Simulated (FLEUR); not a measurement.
Records of electronic-structure calculations.

### Collinear magnetic orders of FeClO with FLEUR

Symmetry: Pmmn, No. 59, orthorhombic system. The conventional cell has a = 3.302 Å, b = 3.780 Å, c = 7.917 Å, α = 90.00°, β = 90.00°, γ = 90.00°. Nearest to Fe lie 4 O at 1.96 to 2.10 Å and 2 Cl at 2.37 Å. Cl has 2 Fe at 2.37 Å nearest. Nearest to O lie 4 Fe at 1.96 to 2.10 Å. Farther neighbours and most contacts between anions are not listed.

```
method                                                                   : PBE with U = 4.5 eV on Fe d; all-electron FLAPW, Dirac cores, scalar-relativistic bands
program                                                                  : FLEUR MaX-R8.1
settings of one run                                                      : kmax 4.4 1/bohr, gmax 13.2 1/bohr, muffin tin radii Fe: 2.31, Cl: 2.05, O: 1.31 bohr, lmax Fe: [8, 6], Cl: [8, 6], O: [6, 4], hist occupations, smearing width 0.05 eV, mixer Anderson, mixing 0.05, max iterations 120, stop 0.0001 me/bohr³, collinear spin, 8×3×4 k-mesh, double counting FLL, mesh matched on, starting moments 4 -4 4 -4 0 0 0 0 0 0 0 0 μB
cost                                                                     : 5 runs, 24 min in all on 4 MPI ranks of AMD EPYC 9R45, shared host (the runs of this entry)
notes                                                                    : Only 5 starts were tried; other patterns of signs, canted and longer-period orders were not.
lowest state found                                                       : antiferromagnetic (initial antiferro q=(0,1/2,0) +-+-)
largest site spin moment                                                 : 4.18 μB
next finished state                                                      : antiferromagnetic, 81.0 meV a seeded atom higher
spinless run over the lowest (under a U no clean measure of the moments) : 2724 meV a seeded atom
```

The lowest state found is antiferromagnetic, reached from the start antiferro q=(0,1/2,0) +-+-, with moments up to 4.18 μB. The next finished state costs 81 meV a seeded atom.

[Logs and program files are shortened in this print: banners, set-up blocks, solver, clock and traceback lines can be left out without a mark of their own.]

[Logs are printed without paths, hosts, clocks, repeated set-up lines and the standing remarks that a program may print on its own settings, such as how far it seeks lower states.]

[Hosts, paths, dates, database ids (printed as entryN), source tags and the programs' standing remarks are cut or masked in the printed files.]

[Where a cell is said to come from a database of computed structures, the database is the Materials Project.]
